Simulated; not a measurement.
Records of electronic-structure calculations.

**Quasi-harmonic thermodynamics of BeSe (F-43m)**

Symmetry: F-43m, No. 216, cubic system. Conventional cell: a = 5.224 Å, b = 5.224 Å, c = 5.224 Å, α = 90.00°, β = 90.00°, γ = 90.00°. Nearest to Be lie 4 Se at 2.26 Å. Nearest to Se lie 4 Be at 2.26 Å. Farther neighbours and most contacts between anions are not listed.

```xyz
2
Lattice="0.0000 2.6119 2.6119 2.6119 0.0000 2.6119 2.6119 2.6119 0.0000" Properties=species:S:1:pos:R:3 pbc="T T T"
Be    0.0000    0.0000    0.0000
Se    1.3059    1.3059    1.3059
```

```yaml
method: DFT RPBE, scalar-relativistic, plane waves, PAW
program: unnamed code
settings_of_one_run: cutoff 487.2 eV, 8×8×8 k-mesh, fixed occupations, highest temperature 800 K, 4×4×4 q-mesh
cost: 7 runs, 9.2 min in all on 2 threads of Intel Xeon 6975P-C (Granite Rapids), shared host (the runs of this entry)
notes: The database entry behind the starting cell differs from later determinations by our own check (about 1.3 % short). The program’s warnings: phonon interpolation lacks quadrupole term and thermal expansion settings.
settings_of_these_figures: RPBE, 487.2 eV, k 8×8×8, q 4×4×4
volume_expansion_coefficient_at_298_k: 25.90 1e-6/K
c_p_at_298_k: 20.37 J/mol-atom/K
entropy_at_298_k: 22.45 J/mol-atom/K
isothermal_bulk_modulus_at_298_k: 67.33 GPa
grueneisen_parameter_at_298_k: 0.9372
volume_at_298_k: 18.05 Å³/atom
principal_linear_expansion_coefficients_at_298_k: 8.632, 8.632, 8.632 1e-6/K
```

Near room temperature BeSe expands by 25.9 × 10⁻⁶/K in volume by RPBE, with C_P = 20.4 J/(mol K) per mole of atoms and B_T = 67.3 GPa. C_P at room temperature is 82 % of the classical 3R an atom, so the stiffest modes are still partly frozen out.

[Logs are printed without paths, hosts, clocks, repeated set-up lines and the standing remarks that a program may print on its own settings, such as how far it seeks lower states.]

[Hosts, paths, dates, database ids (printed as entryN), source tags and the programs' standing remarks are cut or masked in the printed files.]

[A step with changed settings may run another functional than the one named; its input shows which.]
